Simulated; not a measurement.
**Cd_Zn (−1) in a 72-atom cell of ZnO (P6_3mc)**

How does the lattice of ZnO (P6_3mc) respond to Cd_Zn at charge −1, and which states lie at the filling edge? The model is a cell of 72 host atoms with 1 Zn taken out and 1 Cd put in.

Method: plane-wave PAW DFT, r2SCAN; relaxation and single points of a defect supercell at fixed charge in a uniform background.

**1. Set-up**

The cell holds 72 atoms: 35 Zn, 36 O and 1 Cd. Cell: a = 9.705 Å, b = 9.705 Å, c = 10.424 Å, α = 90.0°, β = 90.0°, γ = 120.0°. It derives from ZnO (space group P6_3mc). Nearest the centre at fractional (0.444, 0.556, 0.500): Cd38 at 0.00 Å, O11 at 1.97 Å, O43 at 1.97 Å, O35 at 1.97 Å, O40 at 1.98 Å, Zn9 at 3.21 Å, Zn41 at 3.21 Å, Zn13 at 3.21 Å. The cell carries charge −1.

Screening for the image-charge correction: ε∞ = (5.30, 5.30, 5.34), ε0 = (10.07, 10.07, 10.93), from a response run on this crystal (DFPT, PBEsol) at that run's own cell.

The cell's shortest repeat is 9.7 Å.

The run is spin-polarised, with the moment locked to 1 μB.

**2. Relaxation, r2SCAN**

Each atom starts 0.05 Å or so off its site in a random direction: a symmetric start keeps its symmetry, and would miss off-centre moves and Jahn–Teller distortions. Forces are taken at one point at (¼, ¼, ¼). The cell holds 1 electron more than the neutral one, with a uniform background that keeps it neutral on the whole. The electron count is odd, so at least one spin is unpaired; this run locks the moment at 1 μB.

Contents of qm1_M1.relax/input.yaml:

```yaml
crystal:
  lattice:
    - [9.70468648, 0.0, 0.0]
    - [-4.85234324, 8.40450503, 0.0]
    - [0.0, 0.0, 10.424417]
  atoms:
    - { symbol: Zn, position: [0.22222222, 0.11111111, 0.25020876] }
    - { symbol: Zn, position: [0.11111111, 0.22222222, 0.00020876] }
    - { symbol: O, position: [0.22222222, 0.11111111, 0.43994624] }
    - { symbol: O, position: [0.11111111, 0.22222222, 0.18994624] }
    - { symbol: Zn, position: [0.22222222, 0.11111111, 0.75020876] }
    - { symbol: Zn, position: [0.11111111, 0.22222222, 0.50020876] }
    - { symbol: O, position: [0.22222222, 0.11111111, 0.93994624] }
    - { symbol: O, position: [0.11111111, 0.22222222, 0.68994624] }
    - { symbol: Zn, position: [0.22222222, 0.44444444, 0.25020876] }
    - { symbol: Zn, position: [0.11111111, 0.55555556, 0.00020876] }
    - { symbol: O, position: [0.22222222, 0.44444444, 0.43994624] }
    - { symbol: O, position: [0.11111111, 0.55555556, 0.18994624] }
    - { symbol: Zn, position: [0.22222222, 0.44444444, 0.75020876] }
    - { symbol: Zn, position: [0.11111111, 0.55555556, 0.50020876] }
    - { symbol: O, position: [0.22222222, 0.44444444, 0.93994624] }
    - { symbol: O, position: [0.11111111, 0.55555556, 0.68994624] }
    - { symbol: Zn, position: [0.22222222, 0.77777778, 0.25020876] }
    - { symbol: Zn, position: [0.11111111, 0.88888889, 0.00020876] }
    - { symbol: O, position: [0.22222222, 0.77777778, 0.43994624] }
    - { symbol: O, position: [0.11111111, 0.88888889, 0.18994624] }
    - { symbol: Zn, position: [0.22222222, 0.77777778, 0.75020876] }
    - { symbol: Zn, position: [0.11111111, 0.88888889, 0.50020876] }
    - { symbol: O, position: [0.22222222, 0.77777778, 0.93994624] }
    - { symbol: O, position: [0.11111111, 0.88888889, 0.68994624] }
    - { symbol: Zn, position: [0.55555556, 0.11111111, 0.25020876] }
    - { symbol: Zn, position: [0.44444444, 0.22222222, 0.00020876] }
    - { symbol: O, position: [0.55555556, 0.11111111, 0.43994624] }
    - { symbol: O, position: [0.44444444, 0.22222222, 0.18994624] }
    - { symbol: Zn, position: [0.55555556, 0.11111111, 0.75020876] }
    - { symbol: Zn, position: [0.44444444, 0.22222222, 0.50020876] }
    - { symbol: O, position: [0.55555556, 0.11111111, 0.93994624] }
    - { symbol: O, position: [0.44444444, 0.22222222, 0.68994624] }
    - { symbol: Zn, position: [0.55555556, 0.44444444, 0.25020876] }
    - { symbol: Zn, position: [0.44444444, 0.55555556, 0.00020876] }
    - { symbol: O, position: [0.55555556, 0.44444444, 0.43994624] }
    - { symbol: O, position: [0.44444444, 0.55555556, 0.18994624] }
    - { symbol: Zn, position: [0.55555556, 0.44444444, 0.75020876] }
    - { symbol: Cd, position: [0.44444444, 0.55555556, 0.50020876] }
    - { symbol: O, position: [0.55555556, 0.44444444, 0.93994624] }
    - { symbol: O, position: [0.44444444, 0.55555556, 0.68994624] }
    - { symbol: Zn, position: [0.55555556, 0.77777778, 0.25020876] }
    - { symbol: Zn, position: [0.44444444, 0.88888889, 0.00020876] }
    - { symbol: O, position: [0.55555556, 0.77777778, 0.43994624] }
    - { symbol: O, position: [0.44444444, 0.88888889, 0.18994624] }
    - { symbol: Zn, position: [0.55555556, 0.77777778, 0.75020876] }
    - { symbol: Zn, position: [0.44444444, 0.88888889, 0.50020876] }
    - { symbol: O, position: [0.55555556, 0.77777778, 0.93994624] }
    - { symbol: O, position: [0.44444444, 0.88888889, 0.68994624] }
    - { symbol: Zn, position: [0.88888889, 0.11111111, 0.25020876] }
    - { symbol: Zn, position: [0.77777778, 0.22222222, 0.00020876] }
    - { symbol: O, position: [0.88888889, 0.11111111, 0.43994624] }
    - { symbol: O, position: [0.77777778, 0.22222222, 0.18994624] }
    - { symbol: Zn, position: [0.88888889, 0.11111111, 0.75020876] }
    - { symbol: Zn, position: [0.77777778, 0.22222222, 0.50020876] }
    - { symbol: O, position: [0.88888889, 0.11111111, 0.93994624] }
    - { symbol: O, position: [0.77777778, 0.22222222, 0.68994624] }
    - { symbol: Zn, position: [0.88888889, 0.44444444, 0.25020876] }
    - { symbol: Zn, position: [0.77777778, 0.55555556, 0.00020876] }
    - { symbol: O, position: [0.88888889, 0.44444444, 0.43994624] }
    - { symbol: O, position: [0.77777778, 0.55555556, 0.18994624] }
    - { symbol: Zn, position: [0.88888889, 0.44444444, 0.75020876] }
    - { symbol: Zn, position: [0.77777778, 0.55555556, 0.50020876] }
    - { symbol: O, position: [0.88888889, 0.44444444, 0.93994624] }
    - { symbol: O, position: [0.77777778, 0.55555556, 0.68994624] }
    - { symbol: Zn, position: [0.88888889, 0.77777778, 0.25020876] }
    - { symbol: Zn, position: [0.77777778, 0.88888889, 0.00020876] }
    - { symbol: O, position: [0.88888889, 0.77777778, 0.43994624] }
    - { symbol: O, position: [0.77777778, 0.88888889, 0.18994624] }
    - { symbol: Zn, position: [0.88888889, 0.77777778, 0.75020876] }
    - { symbol: Zn, position: [0.77777778, 0.88888889, 0.50020876] }
    - { symbol: O, position: [0.88888889, 0.77777778, 0.93994624] }
    - { symbol: O, position: [0.77777778, 0.88888889, 0.68994624] }
  host:
    repeats: [3, 3, 2]
    atoms:
      - { symbol: Zn, position: [0.66666667, 0.33333333, 0.50041752] }
      - { symbol: Zn, position: [0.33333333, 0.66666667, 0.00041752] }
      - { symbol: O, position: [0.66666667, 0.33333333, 0.87989248] }
      - { symbol: O, position: [0.33333333, 0.66666667, 0.37989248] }
total_charge: -1
basis:
  ecutwfc: 500
  xc_grid: 2
hamiltonian:
  xc: r2scan
  pseudopotentials: { kind: paw, paw: { folder: soft_1 } }
kpoints:
  mp_grid: { grid: [1, 1, 1], shift: [0.25, 0.25, 0.25] }
magnetization:
  spin_polarized: true
  initial_magnetization: 1
  spin_locking: { lock_magnetization: hard }
scf:
  occupations: { method: fixed }
  max_iter: 100
output:
  forces: true
  charged_corrections:
    epsilon: [5.3, 5.3, 5.34]
    static_epsilon: [10.07, 10.07, 10.93]
    defect_position: [0.444444, 0.555556, 0.500209]
relax:
  f_tol: 0.02
  max_steps: 80
  random_displacement: { amplitude: 0.05, seed: 237 }
checkpoint:
  write: "../qm1_M1.relax.run"
  compress: false
  write_wavefunctions: true
  write_every: 100000
```

Command:

```bash
dft run input.yaml --threads 4 --pin off --max-ram 15073MiB --backend cpu --events-out ev --progress --plain --runs-dir out
```

Numbers of over 12 decimals in the logs are rounded to 6 here.

Log:

```text
[... repeated set-up lines and file paths are left out, and long positions are rounded to six places ...]
Warning: This run holds its total moment fixed (magnetization.spin_locking.lock_magnetization: hard) and mixes its density by anderson or broyden (scf.mixing.algorithm, typed or taken by auto). [...]
Engine: dft, aarch64-unknown-linux-gnu
Pseudopotentials: kind: paw
Pseudopotential: Zn, paw, valence charge 12, recommended cutoff 500 eV (meta_gga), soft_1/Zn.paw
Pseudopotential: O, paw, valence charge 6, recommended cutoff 500 eV (meta_gga), soft_1/O.paw
Pseudopotential: Cd, paw, valence charge 20, recommended cutoff 500 eV (meta_gga), soft_1/Cd.paw
Functional definition: r2SCAN
  parameter k0 = 0.174
  parameter k1 = 0.065
  parameter a1 = 4.9479
  exchange = r2scan_x(k0 = k0, k1 = k1, a1 = a1)
  correlation = r2scan_c
Crystal: 72 atoms, lattice volume = 850.248 Å³
Basis set: ecut = 500 eV, 21561 PW (Γ), exchange–correlation on 144×144×160 points (8 copies of the dense FFT grid, shifted against one another)
Bands: 401, of which v1, the nominal top of the filled ones, is band 329 counted from 1 (328 counted from 0)
Symmetry: 1 space group operations
k-points: 1
Non-local potential: Zn, projectors of the file, l = 0: 2, l = 1: 2, l = 2: 3, l = 3: 1
Non-local potential: O, projectors of the file, l = 0: 2, l = 1: 2, l = 2: 1
Non-local potential: Cd, projectors of the file, l = 0: 3, l = 1: 2, l = 2: 2, l = 3: 1
PAW form: soft (Blöchl's): semilocal exchange-correlation on the pseudo side does not see the compensation charge
PAW frozen core: Zn, regenerated for the run's functional (the file was generated under x = pbe(κ = 0.804, μ = 0.219515), c = pbe(β = 0.066725))
PAW frozen core: O, regenerated for the run's functional (the file was generated under x = pbe(κ = 0.804, μ = 0.219515), c = pbe(β = 0.066725))
PAW frozen core: Cd, regenerated for the run's functional (the file was generated under x = pbe(κ = 0.804, μ = 0.219515), c = pbe(β = 0.066725))
PAW one-centre angular grid: Zn, 590 points (default); XC on 160 Gauss nodes
PAW one-centre angular grid: O, 302 points (default); XC on 160 Gauss nodes
PAW one-centre angular grid: Cd, 590 points (default); XC on 160 Gauss nodes
Initial density: superposition of atomic densities (chi_scale 0.1, normalization cell, long waves kept (reshape's long-wave potential 0.23 eV rms))
Starting moments: Σ|m| = 1 μB on 72 of 72 sites
Initial wavefunctions: pseudopotential atomic-orbital guess
Functional: x = r2scan, c = r2scan; τ floored in thin density (d = 2e-4 eV/Å³)
SCF iter   1: F=—  HF=-145162.472635 eV  |F-HF|=—  |Δ(HF+E_count)|=         —  Δρ=5.90e-2 (↑5.66e-2 ↓5.90e-2)  dr2=6.11e1  dr2_τ=3.96e-1  dr2_m=1.49e-2  M=1.000 μB ∫|m|=1.000 μB  β_m=1.20  ethr=3.10e-3  ⟨swp⟩=4.0  Hψ=2926  notcnv=0  defer=138
preconditioner: auto → Resta (q_TF=auto, 2.614 Å⁻¹)  ε∞=5.8  [insulator: Δε(μ)=0.809 eV  Ē_g=14.849 eV  n_scr=242 (ndim 8)  ℏωp=32.4 eV  f_vac=0.000  ε∞_Penn≈5.8]
spin=Collinear: Resta preconditioning applied to the charge; magnetization (m = ρ↑ − ρ↓) channel mixes plain (no charge-response kernel on spin).
SCF iter   2: F=—  HF=-145149.970812 eV  |F-HF|=—  |Δ(HF+E_count)|=    1.25e1  Δρ=3.09e-2 (↑3.09e-2 ↓3.06e-2)  dr2=2.00e1  dr2_τ=9.61e-2  dr2_m=2.99e-4  M=1.000 μB ∫|m|=1.028 μB  β_m=1.20  ethr=3.10e-3  ⟨swp⟩=2.0  Hψ=1462  notcnv=0  defer=138  κ⁻¹=1.0e0(r=1)
SCF iter   3: F=—  HF=-145147.947356 eV  |F-HF|=—  |Δ(HF+E_count)|=    2.02e0  Δρ=8.69e-3 (↑8.59e-3 ↓8.69e-3)  dr2=2.53e0  dr2_τ=1.49e-2  dr2_m=7.51e-4  M=1.000 μB ∫|m|=1.039 μB  β_m=1.20  ethr=3.04e-3  ⟨swp⟩=2.0  Hψ=1357  notcnv=0  defer=138  κ⁻¹=1.8e-2(r=2)
SCF iter   4: F=—  HF=-145147.569793 eV  |F-HF|=—  |Δ(HF+E_count)|=   3.78e-1  Δρ=4.22e-3 (↑4.12e-3 ↓4.22e-3)  dr2=4.41e-1  dr2_τ=5.88e-3  dr2_m=8.70e-4  M=1.000 μB ∫|m|=1.044 μB  β_m=1.20  ethr=3.85e-4  ⟨swp⟩=2.0  Hψ=1352  notcnv=0  defer=140  κ⁻¹=8.2e-3(r=3)
SCF iter   5: F=—  HF=-145147.822220 eV  |F-HF|=—  |Δ(HF+E_count)|=   2.52e-1  Δρ=3.39e-3 (↑3.39e-3 ↓3.30e-3)  dr2=1.68e-1  dr2_τ=1.60e-3  dr2_m=7.22e-5  M=1.000 μB ∫|m|=1.046 μB  β_m=1.20  ethr=6.71e-5  ⟨swp⟩=2.0  Hψ=1349  notcnv=0  defer=141  κ⁻¹=1.1e-3(r=4)
SCF iter   6: F=—  HF=-145147.910113 eV  |F-HF|=—  |Δ(HF+E_count)|=   8.79e-2  Δρ=1.37e-3 (↑1.15e-3 ↓1.37e-3)  dr2=3.29e-2  dr2_τ=2.49e-4  dr2_m=1.92e-4  M=1.000 μB ∫|m|=1.046 μB  β_m=1.20  ethr=2.56e-5  ⟨swp⟩=2.0  Hψ=1329  notcnv=0  defer=141  κ⁻¹=2.2e-4(r=5)
SCF iter   7: F=—  HF=-145147.901448 eV  |F-HF|=—  |Δ(HF+E_count)|=   8.66e-3  Δρ=7.50e-4 (↑7.50e-4 ↓6.08e-4)  dr2=9.20e-3  dr2_τ=6.86e-5  dr2_m=1.16e-4  M=1.000 μB ∫|m|=1.046 μB  β_m=1.20  ethr=5.01e-6  ⟨swp⟩=2.0  Hψ=1249  notcnv=0  defer=141  κ⁻¹=1.4e-4(r=6)
SCF iter   8: F=—  HF=-145147.894910 eV  |F-HF|=—  |Δ(HF+E_count)|=   6.54e-3  Δρ=3.04e-4 (↑3.04e-4 ↓2.73e-4)  dr2=8.68e-4  dr2_τ=9.94e-6  dr2_m=7.01e-6  M=1.000 μB ∫|m|=1.045 μB  β_m=1.20  ethr=1.40e-6  ⟨swp⟩=2.0  Hψ=1501  notcnv=0  defer=141  κ⁻¹=1.5e-5(r=7)
SCF iter   9: F=—  HF=-145147.897977 eV  |F-HF|=—  |Δ(HF+E_count)|=   3.07e-3  Δρ=2.68e-4 (↑2.64e-4 ↓2.68e-4)  dr2=7.69e-4  dr2_τ=4.31e-6  dr2_m=1.79e-7  M=1.000 μB ∫|m|=1.045 μB  β_m=1.20  ethr=1.32e-7  ⟨swp⟩=2.0  Hψ=1245  notcnv=0  defer=141  κ⁻¹=2.3e-6(r=8)
SCF iter  10: F=—  HF=-145147.899873 eV  |F-HF|=—  |Δ(HF+E_count)|=   1.90e-3  Δρ=6.95e-5 (↑6.63e-5 ↓6.95e-5)  dr2=8.43e-5  dr2_τ=1.31e-6  dr2_m=1.54e-7  M=1.000 μB ∫|m|=1.045 μB  β_m=1.20  ethr=1.17e-7  ⟨swp⟩=2.0  Hψ=1309  notcnv=0  defer=141  κ⁻¹=5.6e-7(r=8)
SCF iter  11: F=—  HF=-145147.899927 eV  |F-HF|=—  |Δ(HF+E_count)|=   5.36e-5  Δρ=4.27e-5 (↑4.27e-5 ↓3.70e-5)  dr2=3.94e-5  dr2_τ=3.19e-7  dr2_m=2.27e-7  M=1.000 μB ∫|m|=1.045 μB  β_m=1.20  ethr=1.28e-8  ⟨swp⟩=2.0  Hψ=1249  notcnv=0  defer=141  κ⁻¹=3.4e-6(r=8)
SCF iter  12: F=-145147.899901 eV  HF=-145147.899902 eV  |F-HF|=9.88e-7  |Δ(HF+E_count)|=   2.46e-5  Δρ=1.11e-5 (↑1.11e-5 ↓1.10e-5)  dr2=2.89e-6  dr2_τ=3.42e-8  dr2_m=3.31e-8  M=1.000 μB ∫|m|=1.045 μB  ethr=1.52e-9  ⟨swp⟩=2.0  Hψ=2588  notcnv=0
SCF 1 converged in 12 iterations: F = -145147.899901 eV  dr2 = 2.89e-6
  greatest PAW one-centre occupation: 1.001 electrons in one spin orbital (limit 2), on the Cd atom at site 37 (counted from 0), in its partial waves of l = 0
relax step   1: F+E_penalty+E_count = -145147.89990114 eV  Δ(F+E_penalty+E_count) = +0.000e0 eV  max|allowed force component| = 2.949e0 eV/Å  Δτ_max = 0.0000 Å  (12 SCF iters, dr2 threshold 1.00e-5 eV, accepted)
[... the SCF cycles and remarks between the steps are left out from here to the last step ...]
relax step   2: F+E_penalty+E_count = -145149.34392015 eV  Δ(F+E_penalty+E_count) = -1.444e0 eV  max|allowed force component| = 8.002e-1 eV/Å  Δτ_max = 0.1267 Å  (8 SCF iters, dr2 threshold 1.00e-4 eV, accepted)
relax step   3: F+E_penalty+E_count = -145149.84576577 eV  Δ(F+E_penalty+E_count) = -5.018e-1 eV  max|allowed force component| = 9.682e-2 eV/Å  Δτ_max = 0.0866 Å  (8 SCF iters, dr2 threshold 4.00e-5 eV, accepted)
relax step   4: F+E_penalty+E_count = -145149.85225330 eV  Δ(F+E_penalty+E_count) = -6.488e-3 eV  max|allowed force component| = 1.919e-2 eV/Å  Δτ_max = 0.0076 Å  (8 SCF iters, dr2 threshold 5.86e-7 eV, accepted)
iter 1 solved again at ethr=4.93e-11 eV; its pass at ethr=3.10e-3 eV (dr2=3.24e-7 eV) is discarded
SCF iter   1: F=—  HF=-145149.852253 eV  |F-HF|=—  |Δ(HF+E_count)|=         —  Δρ=3.60e-6 (↑3.60e-6 ↓3.58e-6)  dr2=3.24e-7  dr2_τ=2.55e-9  dr2_m=9.50e-10  M=1.000 μB ∫|m|=1.047 μB  β_m=1.20  ethr=4.93e-11  ⟨swp⟩=1.0  Hψ=2042  notcnv=0  defer=134
SCF iter   2: F=—  HF=-145149.852253 eV  |F-HF|=—  |Δ(HF+E_count)|=   8.46e-8  Δρ=2.57e-6 (↑2.57e-6 ↓2.57e-6)  dr2=1.85e-7  dr2_τ=1.27e-9  dr2_m=4.77e-11  M=1.000 μB ∫|m|=1.047 μB  β_m=1.20  ethr=4.93e-11  ⟨swp⟩=2.0  Hψ=1040  notcnv=0  defer=134  κ⁻¹=1.0e0(r=1)
SCF iter   3: F=-145149.852253 eV  HF=-145149.852253 eV  |F-HF|=8.47e-9  |Δ(HF+E_count)|=   1.02e-7  Δρ=7.42e-7 (↑7.42e-7 ↓6.41e-7)  dr2=2.14e-8  dr2_τ=2.09e-10  dr2_m=5.06e-10  M=1.000 μB ∫|m|=1.047 μB  ethr=1.52e-11  ⟨swp⟩=1.5  Hψ=2136  notcnv=0
SCF 5 converged in 3 iterations: F = -145149.852253 eV  dr2 = 2.14e-8
relax step   5: F+E_penalty+E_count = -145149.85225340 eV  Δ(F+E_penalty+E_count) = -9.986e-8 eV  max|allowed force component| = 1.915e-2 eV/Å  Δτ_max = 0.0000 Å  (3 SCF iters, accepted)
NSCF: frozen V_eff on 1 k-points
the band table was solved once a step of the walk had ended and its energy, with any forces and stress, was formed, with the checks that follow a solve (3090 applications of the Hamiltonian). They found nothing against the state; [...]
iter 1 solved again at ethr=3.27e-12 eV; its pass at ethr=3.10e-3 eV (dr2=2.15e-8 eV) is discarded
SCF iter   1: F=—  HF=-145149.852253 eV  |F-HF|=—  |Δ(HF+E_count)|=         —  Δρ=7.41e-7 (↑7.41e-7 ↓6.41e-7)  dr2=2.14e-8  dr2_τ=2.10e-10  dr2_m=5.06e-10  M=1.000 μB ∫|m|=1.047 μB  β_m=1.20  ethr=3.27e-12  ⟨swp⟩=3.0  Hψ=2888  notcnv=0
SCF iter   2: F=-145149.852253 eV  HF=-145149.852253 eV  |F-HF|=3.09e-9  |Δ(HF+E_count)|=   3.38e-9  Δρ=5.14e-7 (↑4.91e-7 ↓5.14e-7)  dr2=1.47e-8  dr2_τ=5.02e-11  dr2_m=3.22e-11  M=1.000 μB ∫|m|=1.047 μB  ethr=3.26e-12  ⟨swp⟩=2.0  Hψ=1467  notcnv=0
SCF 6 converged in 2 iterations: F = -145149.852253 eV  dr2 = 1.47e-8
NSCF: frozen V_eff on 1 k-points
the band table was solved once a step of the walk had ended and its energy, with any forces and stress, was formed, with the checks that follow a solve (2266 applications of the Hamiltonian). They found nothing against the state; [...]
SCF converged after 2 iterations
Stability not checked: this state was not tested for a lower state beside it, because the mixer in use, unlike msr1, does not test its closes by its own steps (another_mixer; see scf.mixing.algorithm and scf.lower_state_search)
Magnetization: 1.0000 μB (329.0000 up, 328.0000 down)
Absolute magnetization: 1.0595 μB (∫|ρ↑−ρ↓|, with the PAW one-centre terms)
Spin contamination: 0.0002 ħ² per cell (⟨S²⟩ above its minimum at these occupations)
Per-site moments (μB) at R_I (Å): [(0.00159257, 0.810335), (0.00157276, 0.810235), (0.011640, 0.811756), [... 69 left out ...]
Free energy (F): -145149.852253 eV
Harris-Foulkes:  -145149.852253 eV  (|F-HF|=3.09e-9)
Internal energy: -145149.852253 eV  (E = F + TS)
E sigma→0 (E₀):  -145149.852253 eV
Fermi energy:    9.639005 (↑ 9.639005, ↓ 6.935259) eV
--- Per-component energies (eV) ---
  E_band       = 443.267160
  E_kinetic    = 11660.618243
  E_local      = -81228.446185  (includes V_loc(G=0)·N_el)
  E_nonlocal   = 31112.012166
  E_hartree    = 30922.866604
  E_xc         = -5137.479544
  E_vxc        = -5670.840822  (∫ρ·V_xc dr)
  E_paw        = -77213.684785  (= ΣΔE_a)
  E_vpaw       = -17612.077974  (= ΣTr[D̂ρ^β])
  E_aug_tail   = 0.011594  (compensation charges beyond the density's cutoff)
  E_vtau       = 336.258022  (kinetic-family band-sum trace: ∫τ·v_τ [+ j·A + Jᵃ·Aᵃ] dr)
  E_ewald      = -55257.644112
  E_core_change = -8.106236  (= ΣΔE_core)
  E_smearing   = -0.000000  (= −TS)
  E_closure    = 0.000000  (closes the sum)
  E_deformation_potential = -14.325880  (in the stress; not in F)
  Σ components = -145149.852253   (vs F -145149.852253, Δ=0.00e0)
--- Forces (eV/Å), atoms counted from 1 ---
  atom   1  Zn    -0.00179650     0.00355529    -0.00479332
  atom   2  Zn    -0.00730786     0.00160370    -0.00475741
  [... 6 atoms left out ...]
  atom   9  Zn     0.00626472     0.00520393    -0.00765333
  [... 1 atom left out ...]
  atom  11  O      0.00473703     0.00012926     0.00534688
  [... 1 atom left out ...]
  atom  13  Zn     0.00081835     0.00621316     0.00045405
  [... 19 atoms left out ...]
  atom  33  Zn    -0.00756856    -0.00001127     0.00111788
  [... 1 atom left out ...]
  atom  35  O     -0.00564628     0.00602569     0.01020610
  [... 2 atoms left out ...]
  atom  38  Cd     0.00384737     0.00084775    -0.00370737
  [... 1 atom left out ...]
  atom  40  O     -0.00150480    -0.00163194    -0.01187535
  atom  41  Zn    -0.00562785    -0.00160442    -0.00590918
  [... 1 atom left out ...]
  atom  43  O      0.01370142    -0.00989655     0.01727431
  [... 1 atom left out ...]
  atom  45  Zn    -0.00062180    -0.00600735    -0.00289272
  [... 27 atoms left out ...]
  max |Σ_I F_I| component: 2.30e-2 eV/Å
--- Charged-cell corrections in eV (Makov–Payne, q = -1.000 e, ε = [10.070, 10.070, 10.930]) ---
  F (periodic)     = -145149.852253  (uncorrected; the corrections below are reported, never added to it)
  E_corr1          = +0.209311  (monopole, q²α_M/2ε̄L, of the cell on which ε is isotropic)
  F Makov-Payne    = -145149.642942  (F + E_corr1; no measured alignment; for a localised charge, not one spread in a band: unchecked)
  no potential alignment in this run, which stands beside a crystal: run the host's input off dft write-host-input, and read the two finished runs by dft place-levels (neither reads a slab, a wire or a sheet, whose cell leaves a vacuum)
--- Band table (eV) ---
  k-point 0 ↑: bands = ["-96.0217", "-56.2029", "-56.2020", "-56.1988", [... 393 left out ...] "17.9395", "17.9981", "18.0370", "18.0596"]
  k-point 0 ↓: bands = ["-96.0220", "-56.2027", "-56.2022", "-56.1985", [... 393 left out ...] "17.9698", "18.0312", "18.0691", "18.0930"]
--- Relaxed structure (5 steps of the walk, 5 accepted, 0 SCFs on fresh bases) ---
  F+E_penalty+E_count = -145149.85225340 eV   max|allowed force component| = 1.915e-2 eV/Å
  atoms:
    - { symbol: Zn, position: [0.221296, 0.110113, 0.250583] }
    - { symbol: Zn, position: [0.109443, 0.219565, 7.599859636582196e-5] }
    [... 6 atoms left out ...]
    - { symbol: Zn, position: [0.218072, 0.442028, 0.245275] }
    [... 1 atom left out ...]
    - { symbol: O, position: [0.200490, 0.433202, 0.432755] }
    [... 1 atom left out ...]
    - { symbol: Zn, position: [0.217513, 0.442082, 0.754929] }
    [... 19 atoms left out ...]
    - { symbol: Zn, position: [0.556267, 0.442563, 0.244930] }
    [... 1 atom left out ...]
    - { symbol: O, position: [0.564800, 0.434411, 0.432528] }
    [... 2 atoms left out ...]
    - { symbol: Cd, position: [0.443132, 0.555572, 0.500937] }
    [... 1 atom left out ...]
    - { symbol: O, position: [0.443365, 0.555483, 0.710027] }
    - { symbol: Zn, position: [0.556035, 0.780044, 0.244937] }
    [... 1 atom left out ...]
    - { symbol: O, position: [0.564969, 0.798174, 0.432375] }
    [... 1 atom left out ...]
    - { symbol: Zn, position: [0.556548, 0.781406, 0.754799] }
    [... 27 atoms left out ...]
```

It took 7.6 min on 4 threads of Arm Neoverse V1, shared host; peak memory 5.1 GiB; 30 min of CPU time.

(Part 1 of 2 ends here.)

[Logs are printed without paths, hosts, clocks, repeated set-up lines and the standing remarks that a program may print on its own settings, such as how far it seeks lower states.]

[Hosts, paths, dates, database ids (printed as entryN), source tags and the programs' standing remarks are cut or masked in the printed files.]

[A defect's name tells the site on which it was built; relaxed atoms can leave that site.]

[For some hosts the program warned that the k-mesh of the response run may be too coarse for force constants and the static dielectric constant; such warnings are not shown here.]
